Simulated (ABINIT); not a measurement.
# Quasiparticle gap of CaH2O2 (C2) in ABINIT

Aim: the G0W0 gap of CaH2O2 (C2) on LDA, step by step.

Calculated with ABINIT 10.8.3; LDA and many-body steps on it, plane waves.

This is a report of a sequence of runs, with most program output left out.

## (1) Set-up

Symmetry: C2, No. 5, monoclinic system. Conventional cell: a = 6.317 Å, b = 3.591 Å, c = 5.011 Å, α = 90.00°, β = 97.25°, γ = 90.00°. Ca has 6 O at 2.38 to 2.39 Å nearest. Nearest to H lie 1 O at 0.98 Å. Nearest to O lie 2 H at 0.98 to 2.33 Å and 3 Ca at 2.38 to 2.39 Å. Farther neighbours and most contacts between anions are not listed.

The cell and positions are those that the Materials Project relaxed with its own functionals (PBE, PBE+U or r2SCAN), kept fixed.

## (2) Ground state

This step: ABINIT 10.8.3; DFT, LDA, plane waves, norm-conserving pseudopotentials.

The ground-state density comes first.

File run.abi:

```
acell 3*1.0 Angstrom
rprim 
  3.158491000000 -1.795717000000 -0.000000000000
  3.158491000000 1.795717000000 -0.000000000000
  -0.632559000000 -0.000000000000 4.971124000000
ntypat 3
znucl 20 1 8
natom 5
typat 1 2 2 3 3
xred 
  0.945035000000 0.054965000000 0.000000000000
  0.146910000000 0.430865000000 0.583473000000
  0.569135000000 0.853090000000 0.416527000000
  0.254064000000 0.361237000000 0.769702000000
  0.638763000000 0.745936000000 0.230298000000
pp_dirpath "pseudos"
pseudos "Ca.upf, H.upf, O.upf"
ecut 36
ngkpt 6 6 4
nshiftk 1
shiftk 0 0 0
kptopt 1
chksymbreak 0
nband 18
occopt 1
tolvrs 1e-10
nstep 60
prtwf 0
optforces 0
optstress 0
indata_prefix "in"
outdata_prefix "out"
tmpdata_prefix "tmp"
```

Launch:

```sh
$ OMP_NUM_THREADS=1 mpirun -n 4 abinit run.abi > log
```

The job ended after 38 s (4 MPI ranks of Arm Neoverse V1, shared host; peak memory 0.35 GiB; 2.5 min of CPU time).

Numbers from this step:

- total energy: -1987.2532 eV
- gap: 3.933 eV
- k of the valence top: 0, 0, 0.5
- k of the conduction bottom: 0, 0, 0
- least direct gap: 3.987 eV

The gap is indirect, with the least direct gap 0.05 eV higher.

## (3) Bands along the symmetry lines

Levels along a band path, at the cheap level, show where the edges lie and whether the meshes to come will hold them.

File run.abi:

```
acell 3*1.0 Angstrom
rprim 
  3.158491000000 -1.795717000000 -0.000000000000
  3.158491000000 1.795717000000 -0.000000000000
  -0.632559000000 -0.000000000000 4.971124000000
ntypat 3
znucl 20 1 8
natom 5
typat 1 2 2 3 3
xred 
  0.945035000000 0.054965000000 0.000000000000
  0.146910000000 0.430865000000 0.583473000000
  0.569135000000 0.853090000000 0.416527000000
  0.254064000000 0.361237000000 0.769702000000
  0.638763000000 0.745936000000 0.230298000000
pp_dirpath "pseudos"
pseudos "Ca.upf, H.upf, O.upf"
ecut 36
iscf -2
irdden 1
kptopt 0
nkpt 76
kpt 
  0.00000000 0.00000000 0.00000000
  -0.04151460 0.04151460 0.00000000
  -0.08302921 0.08302921 0.00000000
  -0.12454381 0.12454381 0.00000000
  -0.16605841 0.16605841 0.00000000
  -0.20757302 0.20757302 0.00000000
  -0.24908762 0.24908762 0.00000000
  -0.29060223 0.29060223 0.00000000
  -0.33211683 0.33211683 0.00000000
  -0.66788317 -0.33211683 0.00000000
  -0.64689777 -0.35310223 0.00000000
  -0.62591238 -0.37408762 0.00000000
  -0.60492698 -0.39507302 0.00000000
  -0.58394159 -0.41605841 0.00000000
  -0.56295619 -0.43704381 0.00000000
  -0.54197079 -0.45802921 0.00000000
  -0.52098540 -0.47901460 0.00000000
  -0.50000000 -0.50000000 0.00000000
  -0.43750000 -0.43750000 0.00000000
  -0.37500000 -0.37500000 0.00000000
  -0.31250000 -0.31250000 0.00000000
  -0.25000000 -0.25000000 0.00000000
  -0.18750000 -0.18750000 0.00000000
  -0.12500000 -0.12500000 0.00000000
  -0.06250000 -0.06250000 0.00000000
  0.00000000 0.00000000 0.00000000
  -0.06250000 -0.06250000 0.06250000
  -0.12500000 -0.12500000 0.12500000
  -0.18750000 -0.18750000 0.18750000
  -0.25000000 -0.25000000 0.25000000
  -0.31250000 -0.31250000 0.31250000
  -0.37500000 -0.37500000 0.37500000
  -0.43750000 -0.43750000 0.43750000
  -0.50000000 -0.50000000 0.50000000
  -0.52261870 -0.47738130 0.50000000
  -0.54523741 -0.45476259 0.50000000
  -0.56785611 -0.43214389 0.50000000
  -0.59047481 -0.40952519 0.50000000
  -0.61309352 -0.38690648 0.50000000
  -0.63571222 -0.36428778 0.50000000
  -0.65833093 -0.34166907 0.50000000
  -0.68094963 -0.31905037 0.50000000
  -0.31905037 0.31905037 0.50000000
  -0.27916907 0.27916907 0.50000000
  -0.23928778 0.23928778 0.50000000
  -0.19940648 0.19940648 0.50000000
  -0.15952519 0.15952519 0.50000000
  -0.11964389 0.11964389 0.50000000
  -0.07976259 0.07976259 0.50000000
  -0.03988130 0.03988130 0.50000000
  0.00000000 0.00000000 0.50000000
  0.00000000 0.00000000 0.43750000
  0.00000000 0.00000000 0.37500000
  0.00000000 0.00000000 0.31250000
  0.00000000 0.00000000 0.25000000
  0.00000000 0.00000000 0.18750000
  0.00000000 0.00000000 0.12500000
  0.00000000 0.00000000 0.06250000
  0.00000000 0.00000000 0.00000000
  -0.50000000 0.00000000 0.50000000
  -0.43750000 0.00000000 0.43750000
  -0.37500000 0.00000000 0.37500000
  -0.31250000 0.00000000 0.31250000
  -0.25000000 0.00000000 0.25000000
  -0.18750000 0.00000000 0.18750000
  -0.12500000 0.00000000 0.12500000
  -0.06250000 0.00000000 0.06250000
  0.00000000 0.00000000 0.00000000
  -0.06250000 0.00000000 0.00000000
  -0.12500000 0.00000000 0.00000000
  -0.18750000 0.00000000 0.00000000
  -0.25000000 0.00000000 0.00000000
  -0.31250000 0.00000000 0.00000000
  -0.37500000 0.00000000 0.00000000
  -0.43750000 0.00000000 0.00000000
  -0.50000000 0.00000000 0.00000000
istwfk *1
nband 19
nbdbuf 2
tolwfr 1e-08
nstep 40
prtwf 0
prtvol 0
indata_prefix "in"
outdata_prefix "out"
tmpdata_prefix "tmp"
```

Wall time 34 s (4 MPI ranks); peak memory 0.34 GiB.

This step gave:

```yaml
gap: 3.933 eV
k_of_the_valence_top: 0, 0, 0.5
k_of_the_conduction_bottom: 0, 0, 0
least_direct_gap: 3.987 eV
```

The gap is 3.933 eV, as in the run before at this level.

Electronic bands along the path, in eV, zero at the top of the highest filled band:

| point | band 9 | band 10 | band 11 | band 12 | band 13 | band 14 | band 15 | band 16 |
| --- | --- | --- | --- | --- | --- | --- | --- | --- |
| Γ | -0.97 | -0.93 | -0.08 | -0.05 | 3.93 | 7.48 | 7.71 | 7.82 |
| halfway | -1.20 | -1.00 | -0.87 | -0.31 | 5.65 | 6.96 | 7.28 | 8.60 |
| C | -1.44 | -1.21 | -1.10 | -0.25 | 6.58 | 7.11 | 7.22 | 8.73 |
| jump to C2 | -1.44 | -1.21 | -1.10 | -0.25 | 6.58 | 7.11 | 7.22 | 8.73 |
| halfway | -1.77 | -0.95 | -0.84 | -0.30 | 6.19 | 7.07 | 7.08 | 8.84 |
| Y2 | -1.92 | -0.64 | -0.62 | -0.60 | 5.84 | 7.10 | 7.16 | 8.95 |
| halfway | -1.19 | -0.91 | -0.67 | -0.26 | 5.29 | 6.65 | 7.37 | 8.33 |
| Γ | -0.97 | -0.93 | -0.08 | -0.05 | 3.93 | 7.48 | 7.71 | 7.82 |
| halfway | -1.12 | -0.90 | -0.64 | -0.21 | 5.36 | 7.01 | 7.63 | 8.27 |
| M2 | -1.29 | -1.18 | -0.76 | -0.33 | 6.55 | 7.50 | 8.28 | 8.30 |
| halfway | -1.21 | -1.19 | -0.73 | -0.61 | 7.00 | 7.75 | 8.22 | 8.30 |
| D | -1.10 | -1.08 | -0.87 | -0.66 | 7.51 | 7.57 | 7.93 | 8.43 |
| jump to D2 | -1.10 | -1.08 | -0.87 | -0.66 | 7.51 | 7.57 | 7.93 | 8.43 |
| halfway | -0.98 | -0.70 | -0.67 | -0.38 | 6.06 | 7.08 | 7.34 | 8.31 |
| A | -1.03 | -0.93 | -0.34 | 0.00 | 5.45 | 7.04 | 7.61 | 7.72 |
| halfway | -1.00 | -0.96 | -0.18 | -0.04 | 4.56 | 7.37 | 7.63 | 7.77 |
| Γ | -0.97 | -0.93 | -0.08 | -0.05 | 3.93 | 7.48 | 7.71 | 7.82 |
| jump to L2 | -1.27 | -0.88 | -0.72 | -0.37 | 6.53 | 7.33 | 7.79 | 8.77 |
| halfway | -1.05 | -0.85 | -0.75 | -0.32 | 5.60 | 6.79 | 7.97 | 8.25 |
| Γ | -0.97 | -0.93 | -0.08 | -0.05 | 3.93 | 7.48 | 7.71 | 7.82 |
| halfway | -1.10 | -0.95 | -0.79 | -0.29 | 5.32 | 6.80 | 7.58 | 8.26 |
| V2 | -1.73 | -0.95 | -0.67 | -0.53 | 6.07 | 7.10 | 7.76 | 8.91 |

## (4) Empty states on the mesh, 4×4×2 mesh, 53 bands

The sums over transitions need many empty states on a uniform mesh; this step solves for them.

File run.abi:

```
acell 3*1.0 Angstrom
rprim 
  3.158491000000 -1.795717000000 -0.000000000000
  3.158491000000 1.795717000000 -0.000000000000
  -0.632559000000 -0.000000000000 4.971124000000
ntypat 3
znucl 20 1 8
natom 5
typat 1 2 2 3 3
xred 
  0.945035000000 0.054965000000 0.000000000000
  0.146910000000 0.430865000000 0.583473000000
  0.569135000000 0.853090000000 0.416527000000
  0.254064000000 0.361237000000 0.769702000000
  0.638763000000 0.745936000000 0.230298000000
pp_dirpath "pseudos"
pseudos "Ca.upf, H.upf, O.upf"
ecut 36
ngkpt 4 4 2
nshiftk 1
shiftk 0 0 0
kptopt 1
chksymbreak 0
iscf -2
irdden 1
istwfk *1
nband 53
nbdbuf 4
tolwfr 1e-09
nstep 60
prtvol 0
indata_prefix "in"
outdata_prefix "out"
tmpdata_prefix "tmp"
```

Run time: 19 s. Hardware: 4 MPI ranks; peak memory 0.31 GiB.

This step gave:

```yaml
gap: 3.933 eV
k_of_the_valence_top: 0, 0, 0.5
k_of_the_conduction_bottom: 0, 0, 0
least_direct_gap: 3.987 eV
k_points_computed: 14
lowest_point_of_the_top_converged_band_above_the_valence_top: 37.39 eV
```

On this mesh the gap is 3.933 eV.

## (5) Screening, 4×4×2 mesh, 49 bands, screening to 106.1 eV

The RPA dielectric matrix is built and inverted for each q.

This step: RPA screening on LDA, plane waves, norm-conserving pseudopotentials.

Changes to run.abi since step 4:

```diff
@@ -23,10 +23,11 @@
 chksymbreak 0
-iscf -2
-irdden 1
 istwfk *1
-nband 53
-nbdbuf 4
-tolwfr 1e-09
-nstep 60
-prtvol 0
+occopt 1
+irdwfk 1
+optdriver 3
+nband 49
+ecuteps 3.9
+inclvkb 2
+awtr 1
+symchi 1
 indata_prefix "in"
```

It took 19 s on 4 MPI ranks; peak memory 0.82 GiB.

Numbers from this step:

```yaml
eps_infinity_with_local_fields_on_this_mesh_along_the_program_s_q_direction: 2.601
the_same_without_local_fields: 2.849
plasma_frequency: 24.22 eV
plane_waves_in_the_screening_matrix: 123
```

Local fields lower ε∞ by 9 %. On a Γ-centred mesh this coarse the value itself is usually too large, while a short band sum pulls it down.

## (6) Self-energy, 4×4×2 mesh, 49 bands, screening to 106.1 eV

The self-energy is evaluated for the states that the input lists, and the levels follow from it, in one-shot runs by the linearised quasiparticle equation.

This step: G0W0 on LDA, plane waves, norm-conserving pseudopotentials.

Changes to run.abi since step 5:

```diff
@@ -26,8 +26,17 @@
 irdwfk 1
-optdriver 3
+optdriver 4
 nband 49
+gwcalctyp 0
+ecutsigx 36
+symsigma 1
+nkptgw 2
+kptgw 
+  0.0000000000 0.0000000000 0.5000000000
+  0.0000000000 0.0000000000 0.0000000000
+bdgw 
+  11 14
+  11 14
 ecuteps 3.9
-inclvkb 2
-awtr 1
-symchi 1
+irdscr 1
+ppmodel 1
 indata_prefix "in"
```

Elapsed: 4.5 s, on 4 MPI ranks; peak memory 0.59 GiB; 18 s of CPU time.

Numbers from this step:

* G0W0 gap on the points computed: 6.560 eV
* starting gap on the mesh: 3.933 eV
* k of the valence top: 0, 0, 0.5
* k of the conduction bottom: 0, 0, 0
* Z at the valence top: 0.796
* Z at the conduction bottom: 0.862
* least direct G0W0 gap on the computed points: 6.572 eV

The gap on the mesh goes from 3.93 eV to 6.56 eV, a correction of +2.63 eV.

Limits: finite bands, cutoff and mesh; coarse k mesh. v1 is the top filled band, c1 the lowest empty one. The levels before and after the correction (eV, zero at the valence-band top of each column):

```
           conduction bottom  valence top
Kohn-Sham               3.93         0.00
     G0W0               6.56         0.00
```

```
                  level  energy (eV)
Kohn-Sham  (0 0 0.5) v2       -0.344
Kohn-Sham  (0 0 0.5) v1        0.000
Kohn-Sham  (0 0 0.5) c1        5.447
Kohn-Sham  (0 0 0.5) c2        7.037
Kohn-Sham          Γ v2       -0.076
Kohn-Sham          Γ v1       -0.054
Kohn-Sham          Γ c1        3.933
Kohn-Sham          Γ c2        7.482
     G0W0  (0 0 0.5) v2       -0.374
     G0W0  (0 0 0.5) v1        0.000
     G0W0  (0 0 0.5) c1        8.268
     G0W0  (0 0 0.5) c2       10.825
     G0W0          Γ v2       -0.080
     G0W0          Γ v1       -0.012
     G0W0          Γ c1        6.560
     G0W0          Γ c2       11.739
```

## (7) Where the time went

Times are wall times on 4 MPI ranks of Arm Neoverse V1, shared host, good to a factor of about two.

| step | time | share | memory (GiB) |
| --- | --- | --- | --- |
| ground state | 38 s | 33 % | 0.35 |
| bands along the symmetry lines | 34 s | 29 % | 0.34 |
| empty states on the mesh | 19 s | 17 % | 0.31 |
| screening | 19 s | 17 % | 0.82 |
| self-energy | 4.5 s | 4 % | 0.59 |

## (8) Summary of results

```
LDA gap              : 3.93 eV, indirect
G0W0 gap on the mesh : 6.56 eV
GW settings          : 4×4×2 mesh, 49 bands, screening to 106.1 eV, Godby-Needs plasmon pole
known limits         : not at the basis limit; coarse k mesh
```

In words: G0W0 moves the gap on the mesh from 3.93 eV to 6.56 eV (+2.63 eV), with Z of 0.80 and 0.86 at the edges. Local fields lower the RPA ε∞ on this mesh from 2.85 to 2.60; a Γ-centred mesh this coarse tends to raise both, most where the direct gap is narrow, while a short band sum lowers them. Only 2 of the mesh's irreducible points were corrected, so a valley elsewhere could overtake. Bands and cutoff are finite, so the gap is not at the basis limit. The miss can reach some tenths of an eV and take either sign; the mesh is an error of its own. In the G0W0 run levels were corrected at 2 k points alone, so a gap called «on the mesh» is the least over those, and an edge elsewhere would be missed. The 4×4×2 mesh is coarse for this cell, which bears on the long-range parts of exchange and screening.

[Paths, hosts, dates, memory and timing lines, banners, echoed tables and standing remarks are left out of the program output.]

[Logs are printed without paths, hosts, clocks, repeated set-up lines and the standing remarks that a program may print on its own settings, such as how far it seeks lower states.]

[Runs of the session that timed out or met a known fault of the program may be left out.]

[Hosts, paths, dates, database ids (printed as entryN), source tags and the programs' standing remarks are cut or masked in the printed files.]

[G0W0 gaps are taken among the corrected bands and points alone; a level outside them can change the order at an edge.]

[Where the unnamed code stands beside ABINIT at settings called matched, ABINIT's density can come from a denser mesh and the files from another edition; pairs whose starting gaps differed by over 0.03 eV were left out, so agreement reads better than it is.]
